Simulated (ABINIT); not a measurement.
# Ag3SI (R3): bands and cutoff in G0W0 with ABINIT

Wanted: a converged G0W0 gap of Ag3SI (R3), or an estimate of the limit.

Program: ABINIT 10.8.3. Level of theory: LDA and many-body steps on it, plane waves. Results are calculated unless marked as measured.

## (1) Starting point

Symmetry: R3, No. 146, trigonal system. The conventional cell has a = 6.883 Å, b = 6.883 Å, c = 8.430 Å, α = 90.00°, β = 90.00°, γ = 120.00°. Nearest to Ag lie 2 S at 2.52 to 2.54 Å and 4 Ag at 3.01 to 3.11 Å and 2 I at 3.02 to 3.16 Å. Nearest to S lie 6 Ag at 2.52 to 2.54 Å. Nearest to I lie 6 Ag at 3.02 to 3.16 Å. Farther neighbours and most contacts between anions are not listed.

The cell and positions come from the Crystallography Open Database and are kept as given unless a step says otherwise. Spin-orbit coupling is left out unless a step names it.

## (2) Empty states on the mesh, 2×2×2 mesh, 415 bands

This step: ABINIT 10.8.3; DFT, LDA, plane waves, norm-conserving pseudopotentials.

The sums over transitions need many empty states on a uniform mesh; this step solves for them.

Input file run.abi:

```
acell 3*1.0 Angstrom
rprim 
  3.441686693909 1.987058739195 2.810125418200
  -3.441686693909 1.987058739195 2.810125418200
  0.000000000000 -3.974117478390 2.810125418200
ntypat 3
znucl 47 16 53
natom 5
typat 1 1 1 2 3
xred 
  0.530000000000 0.889500000000 0.017500000000
  0.017500000000 0.530000000000 0.889500000000
  0.889500000000 0.017500000000 0.530000000000
  0.031900000000 0.031900000000 0.031900000000
  0.500000000000 0.500000000000 0.500000000000
pp_dirpath "pseudos"
pseudos "Ag.upf, S.upf, I.upf"
ecut 39
ngkpt 2 2 2
nshiftk 1
shiftk 0 0 0
kptopt 1
chksymbreak 0
iscf -2
irdden 1
istwfk *1
nband 415
nbdbuf 36
tolwfr 1e-09
nstep 60
prtvol 0
indata_prefix "in"
outdata_prefix "out"
tmpdata_prefix "tmp"
```

Command:

```console
$ OMP_NUM_THREADS=1 mpirun -n 4 abinit run.abi > log
```

Numbers of over 12 decimals in the logs are rounded to 6 here.

The program printed:

```text
.Version 10.8.3 of ABINIT. v10.8.2 released Aug 2026.

 Symmetries : space group R3 (#146); Bravais hR (rhombohedral)
[... echo of the input left out ...]
== DATASET  1 ==================================================================
-   mpi_nproc: 4, omp_nthreads: 1 (-1 if OMP is not activated)

--- !DatasetInfo
iteration_state: {dtset: 1, }
dimensions: {natom: 5, nkpt: 4, mband: 415, nsppol: 1, nspinor: 1, nspden: 1, mpw: 9104, }
cutoff_energies: {ecut:  39.0, pawecutdg:  -1.0, }
[...]
4.38707    4.38707    4.41480    4.41480    4.41767    4.42827    4.42827    4.43930
   4.44844    4.44844    4.46923    4.47074    4.47076    4.47716    4.49088    4.49090
   4.49136    4.52149    4.52245    4.52470    4.54065    4.54269    4.54990
 prteigrs : prtvol=0 or 1, do not print more k-points.

== END DATASET(S) ==============================================================
================================================================================

 -outvars: echo values of variables after computation  --------
            nband         415
             nkpt           4
          spgroup         146
 [... the other variables as echoed above ...]

 Calculation completed.
```

The job ended after 4 min (4 MPI ranks of Arm Neoverse V2, shared host; peak memory 0.66 GiB; 16 min of CPU time).

Numbers from this step:

```yaml
gap: 0.5200 eV
k_of_the_valence_top: 0.5, 0.5, 0
k_of_the_conduction_bottom: 0, 0, 0
least_direct_gap: 0.9086 eV
k_points_computed: 4
lowest_point_of_the_top_converged_band_above_the_valence_top: 110.8257 eV
```

On this mesh the gap is 0.520 eV.

The density comes from a self-consistent run that is not shown.

## (3) Screening, 2×2×2 mesh, 78 bands, screening to 76.2 eV

The RPA dielectric matrix is built and inverted for each q.

This step: RPA screening on LDA, plane waves, norm-conserving pseudopotentials.

run.abi: that of step 2 with these lines changed.

```diff
@@ -23,10 +23,11 @@
 chksymbreak 0
-iscf -2
-irdden 1
 istwfk *1
-nband 415
-nbdbuf 36
-tolwfr 1e-09
-nstep 60
-prtvol 0
+occopt 1
+irdwfk 1
+optdriver 3
+nband 78
+ecuteps 2.8
+inclvkb 2
+awtr 1
+symchi 1
 indata_prefix "in"
```

The program printed:

```text
.Version 10.8.3 of ABINIT. v10.8.2 released Aug 2026.

 Symmetries : space group R3 (#146); Bravais hR (rhombohedral)
[... echo of the input left out ...]
== DATASET  1 ==================================================================
-   mpi_nproc: 4, omp_nthreads: 1 (-1 if OMP is not activated)

--- !DatasetInfo
iteration_state: {dtset: 1, }
dimensions: {natom: 5, nkpt: 4, mband: 78, nsppol: 1, nspinor: 1, nspden: 1, mpw: 9104, }
cutoff_energies: {ecut:  39.0, pawecutdg:  -1.0, }
electrons: {nelect:   7.00000000E+01, charge:   0.00000000E+00, occopt:   1.00000000E+00, tsmear:   1.00000000E-02, }

 SCREENING: Calculation of the susceptibility and dielectric matrices

 Based on a program developped by R.W. Godby, V. Olevano, G. Onida, and L. Reining.
 Incorporated in ABINIT by V. Olevano, G.-M. Rignanese, and M. Torrent.
.Using double precision arithmetic ; gwpc =  8

[... cell and pseudopotentials left out ...]
--------------------------------------------------------------------------------

 ==== K-mesh for the wavefunctions ====
 Number of points in the irreducible wedge :     4
[... list of points left out ...]
 Together with  3 symmetry operations and time-reversal symmetry
 yields     8 points in the full Brillouin Zone.

 ==== Q-mesh for the screening function ====
 Number of points in the irreducible wedge :     4
[... list of points left out ...]
 Together with  3 symmetry operations and time-reversal symmetry
 yields     8 points in the full Brillouin Zone.

 setmesh: FFT mesh size selected  =    36x   36x   36
          total number of points  =        46656

 vcoul_init : cutoff-mode = AUXILIARY_FUNCTION
 q-points for optical limit:   1
     1)      0.000010    0.000020    0.000030

- screening: taking advantage of time-reversal symmetry
- Maximum band index for partially occupied states nbvw = 35
- Remaining bands to be divided among processors   nbcw = 43
- Number of bands treated by each node ~10

 Number of electrons calculated from density =   70.0000; Expected =   70.0000
 average of density, n =  0.089959
 r_s =    1.3845
 omega_plasma =   28.9319 [eV]

 calculating chi0 at frequencies [eV] :
  1    0.000000E+00    0.000000E+00
  2    0.000000E+00    2.893189E+01

--------------------------------------------------------------------------------
  q-point number  1        q = ( 0.000000, 0.000000, 0.000000) [r.l.u.]
--------------------------------------------------------------------------------
[... chi0 elements left out ...]
 For q-point:  0.000010 0.000020 0.000030
  dielectric constant =  27.2471
  dielectric constant without local fields =  29.4334

  Average fulfillment of the sum rule on Im[epsilon] for q-point    1 :     26.81  [%]
[... wings left out ...]
  q-point number  2        q = ( 0.500000, 0.000000, 0.000000) [r.l.u.]
--------------------------------------------------------------------------------
[... chi0 elements left out ...]
  Average fulfillment of the sum rule on Im[epsilon] for q-point    2 :     33.43  [%]

 [... 2 further q-points ...]
```

Elapsed: 18 s, on 4 MPI ranks; peak memory 1.1 GiB.

Numbers from this step:

- ε∞ with local fields, on this mesh, along the program's q direction: 27.25
- the same without local fields: 29.43
- plasma frequency: 28.93 eV
- plane waves in the screening matrix: 179

Local fields lower ε∞ by 7 %. On a Γ-centred mesh this coarse the value itself is usually too large, while a short band sum pulls it down.

## (4) 78 bands, 76.2 eV

The self-energy is evaluated for the states that the input lists, and the levels follow from it, in one-shot runs by the linearised quasiparticle equation.

This step: G0W0 on LDA, plane waves, norm-conserving pseudopotentials.

run.abi: that of step 3 with these lines changed.

```diff
@@ -26,8 +26,17 @@
 irdwfk 1
-optdriver 3
+optdriver 4
 nband 78
+gwcalctyp 0
+ecutsigx 39
+symsigma 1
+nkptgw 2
+kptgw 
+  0.5000000000 0.5000000000 0.0000000000
+  0.0000000000 0.0000000000 0.0000000000
+bdgw 
+  34 37
+  34 38
 ecuteps 2.8
-inclvkb 2
-awtr 1
-symchi 1
+irdscr 1
+ppmodel 1
 indata_prefix "in"
```

The program printed:

```text
.Version 10.8.3 of ABINIT. v10.8.2 released Aug 2026.

 Symmetries : space group R3 (#146); Bravais hR (rhombohedral)
[... echo of the input left out ...]
== DATASET  1 ==================================================================
-   mpi_nproc: 4, omp_nthreads: 1 (-1 if OMP is not activated)

--- !DatasetInfo
iteration_state: {dtset: 1, }
dimensions: {natom: 5, nkpt: 4, mband: 78, nsppol: 1, nspinor: 1, nspden: 1, mpw: 9104, }
cutoff_energies: {ecut:  39.0, pawecutdg:  -1.0, }
electrons: {nelect:   7.00000000E+01, charge:   0.00000000E+00, occopt:   1.00000000E+00, tsmear:   1.00000000E-02, }

 SIGMA: Calculation of the GW corrections

 Based on a program developped by R.W. Godby, V. Olevano, G. Onida, and L. Reining.
 Incorporated in ABINIT by V. Olevano, G.-M. Rignanese, and M. Torrent.
.Using double precision arithmetic ; gwpc =  8

[... cell and pseudopotentials left out ...]
--------------------------------------------------------------------------------

 ==== K-mesh for the wavefunctions ====
 Number of points in the irreducible wedge :     4
[... list of points left out ...]
 Together with  3 symmetry operations and time-reversal symmetry
 yields     8 points in the full Brillouin Zone.

 ==== Q-mesh for screening function ====
 Number of points in the irreducible wedge :     4
[... list of points left out ...]
 Together with  3 symmetry operations and time-reversal symmetry
 yields     8 points in the full Brillouin Zone.

 vcoul_init : cutoff-mode = AUXILIARY_FUNCTION
 q-points for optical limit:   1
     1)      0.000010    0.000020    0.000030
 setmesh: FFT mesh size selected  =    54x   54x   54
          total number of points  =       157464

 Number of electrons calculated from density =   70.0000; Expected =   70.0000
 average of density, n =  0.089959
 r_s =    1.3845
 omega_plasma =   28.9319 [eV]

 === KS Band Gaps ===
  >>>> For spin  1
   Minimum direct gap =   0.9086 [eV], located at k-point      :   0.0000  0.0000  0.0000
   Fundamental gap    =   0.5201 [eV], Top of valence bands at :   0.5000  0.5000  0.0000
                                       Bottom of conduction at :   0.0000  0.0000  0.0000
 SIGMA fundamental parameters:
 PLASMON POLE MODEL  1
 number of plane-waves for SigmaX                 9045
 number of plane-waves for SigmaC and W            179
 number of plane-waves for wavefunctions          9045
 number of bands                                    78
 number of independent spin polarizations            1
 number of spinorial components                      1
 number of k-points in IBZ                           4
 number of q-points in IBZ                           4
 number of symmetry operations                       3
 number of k-points in BZ                            8
 number of q-points in BZ                            8
 number of frequencies for dSigma/dE                 9
 frequency step for dSigma/dE [eV]                0.25
 number of omega for Sigma on real axis              0
 max omega for Sigma on real axis  [eV]           0.00
 zcut for avoiding poles [eV]                     0.10

 EPSILON^-1 parameters (SCR file):
 dimension of the eps^-1 matrix on file            179
 dimension of the eps^-1 matrix used               179
 number of plane-waves for wavefunctions          9045
 number of bands                                    78
 number of q-points in IBZ                           4
 number of frequencies                               2
 number of real frequencies                          1
 number of imag frequencies                          1

 matrix elements of self-energy operator (all in [eV])

 Perturbative Calculation

--- !SelfEnergy_ee
iteration_state: {dtset: 1, }
kpoint     : [   0.500,    0.500,    0.000, ]
spin       : 1
KS_gap     :    1.735
QP_gap     :    2.571
Delta_QP_KS:    0.836
data: !SigmaeeData |
     Band     E0 <VxcDFT>   SigX SigC(E0)      Z dSigC/dE  Sig(E)    E-E0       E
       34   5.124 -17.014 -20.202   3.508   0.781  -0.280 -16.764   0.250   5.374
       35   5.429 -16.609 -19.545   3.296   0.784  -0.275 -16.327   0.283   5.712
       36   7.164 -13.054  -8.591  -3.069   0.803  -0.246 -11.935   1.119   8.283
       37   7.589 -10.989  -6.745  -3.078   0.812  -0.231 -10.042   0.947   8.536

--- !SelfEnergy_ee
iteration_state: {dtset: 1, }
kpoint     : [   0.000,    0.000,    0.000, ]
spin       : 1
KS_gap     :    0.909
QP_gap     :    1.677
Delta_QP_KS:    0.769
data: !SigmaeeData |
     Band     E0 <VxcDFT>   SigX SigC(E0)      Z dSigC/dE  Sig(E)    E-E0       E
       34   5.041 -17.073 -20.501   3.703   0.779  -0.283 -16.858   0.215   5.256
       35   5.041 -17.073 -20.501   3.703   0.779  -0.283 -16.858   0.215   5.256
       36   5.950 -14.812 -11.280  -2.291   0.793  -0.261 -13.828   0.984   6.933
       37   7.617 -12.824  -8.326  -3.084   0.807  -0.240 -11.683   1.141   8.757
       38   7.617 -12.824  -8.326  -3.084   0.807  -0.240 -11.683   1.141   8.757

== END DATASET(S) ==============================================================
================================================================================

 -outvars: echo values of variables after computation  --------
           etotal      0.0000000000E+00
            nband          78
             nkpt           4
          spgroup         146
 [... the other variables as echoed above ...]

 Calculation completed.
```

Wall time 5.8 s (4 MPI ranks); peak memory 0.84 GiB; 22 s of CPU time.

Numbers from this step:

- G0W0 gap on the points computed: 1.221 eV
- starting gap on the mesh: 0.5200 eV
- k of the valence top: 0.5, 0.5, 0
- k of the conduction bottom: 0, 0, 0
- Z at the valence top: 0.784
- Z at the conduction bottom: 0.793
- least direct G0W0 gap on the computed points: 1.677 eV

The gap on the mesh goes from 0.52 eV to 1.22 eV, a correction of +0.70 eV.

## (5) Screening, 2×2×2 mesh, 175 bands, screening to 141.5 eV

This step: RPA screening on LDA, plane waves, norm-conserving pseudopotentials.

run.abi: that of step 4 with these lines changed.

```diff
@@ -26,17 +26,8 @@
 irdwfk 1
-optdriver 4
-nband 78
-gwcalctyp 0
-ecutsigx 39
-symsigma 1
-nkptgw 2
-kptgw 
-  0.5000000000 0.5000000000 0.0000000000
-  0.0000000000 0.0000000000 0.0000000000
-bdgw 
-  34 37
-  34 38
-ecuteps 2.8
-irdscr 1
-ppmodel 1
+optdriver 3
+nband 175
+ecuteps 5.2
+inclvkb 2
+awtr 1
+symchi 1
 indata_prefix "in"
```

The program printed:

```text
.Version 10.8.3 of ABINIT. v10.8.2 released Aug 2026.

 Symmetries : space group R3 (#146); Bravais hR (rhombohedral)
[... echo of the input left out ...]
== DATASET  1 ==================================================================
-   mpi_nproc: 4, omp_nthreads: 1 (-1 if OMP is not activated)

--- !DatasetInfo
iteration_state: {dtset: 1, }
dimensions: {natom: 5, nkpt: 4, mband: 175, nsppol: 1, nspinor: 1, nspden: 1, mpw: 9104, }
cutoff_energies: {ecut:  39.0, pawecutdg:  -1.0, }
electrons: {nelect:   7.00000000E+01, charge:   0.00000000E+00, occopt:   1.00000000E+00, tsmear:   1.00000000E-02, }

 SCREENING: Calculation of the susceptibility and dielectric matrices

 Based on a program developped by R.W. Godby, V. Olevano, G. Onida, and L. Reining.
 Incorporated in ABINIT by V. Olevano, G.-M. Rignanese, and M. Torrent.
.Using double precision arithmetic ; gwpc =  8

[... cell and pseudopotentials left out ...]
--------------------------------------------------------------------------------

 ==== K-mesh for the wavefunctions ====
 Number of points in the irreducible wedge :     4
[... list of points left out ...]
 Together with  3 symmetry operations and time-reversal symmetry
 yields     8 points in the full Brillouin Zone.

 ==== Q-mesh for the screening function ====
 Number of points in the irreducible wedge :     4
[... list of points left out ...]
 Together with  3 symmetry operations and time-reversal symmetry
 yields     8 points in the full Brillouin Zone.

 setmesh: FFT mesh size selected  =    36x   36x   36
          total number of points  =        46656

 vcoul_init : cutoff-mode = AUXILIARY_FUNCTION
 q-points for optical limit:   1
     1)      0.000010    0.000020    0.000030

- screening: taking advantage of time-reversal symmetry
- Maximum band index for partially occupied states nbvw = 35
- Remaining bands to be divided among processors   nbcw = 140
- Number of bands treated by each node ~35

 Number of electrons calculated from density =   70.0000; Expected =   70.0000
 average of density, n =  0.089959
 r_s =    1.3845
 omega_plasma =   28.9319 [eV]

 calculating chi0 at frequencies [eV] :
  1    0.000000E+00    0.000000E+00
  2    0.000000E+00    2.893189E+01

--------------------------------------------------------------------------------
  q-point number  1        q = ( 0.000000, 0.000000, 0.000000) [r.l.u.]
--------------------------------------------------------------------------------
[... chi0 elements left out ...]
 For q-point:  0.000010 0.000020 0.000030
  dielectric constant =  27.3097
  dielectric constant without local fields =  29.5804

  Average fulfillment of the sum rule on Im[epsilon] for q-point    1 :     55.62  [%]
[... wings left out ...]
  q-point number  2        q = ( 0.500000, 0.000000, 0.000000) [r.l.u.]
--------------------------------------------------------------------------------
[... chi0 elements left out ...]
  Average fulfillment of the sum rule on Im[epsilon] for q-point    2 :     62.34  [%]

 [... 2 further q-points ...]
```

It took 63 s on 4 MPI ranks; peak memory 1.4 GiB; 4.2 min of CPU time.

This step gave:

- ε∞ with local fields, on this mesh, along the program's q direction: 27.31
- the same without local fields: 29.58
- plasma frequency: 28.93 eV
- plane waves in the screening matrix: 461

[end of part 1 of 2]

[Paths, hosts, dates, memory and timing lines, banners, echoed tables and standing remarks are left out of the program output.]

[Logs are printed without paths, hosts, clocks, repeated set-up lines and the standing remarks that a program may print on its own settings, such as how far it seeks lower states.]

[Runs of the session that timed out or met a known fault of the program may be left out.]

[Hosts, paths, dates, database ids (printed as entryN), source tags and the programs' standing remarks are cut or masked in the printed files.]

[G0W0 gaps are taken among the corrected bands and points alone; a level outside them can change the order at an edge.]

[Where the unnamed code stands beside ABINIT at settings called matched, ABINIT's density can come from a denser mesh and the files from another edition; pairs whose starting gaps differed by over 0.03 eV were left out, so agreement reads better than it is.]
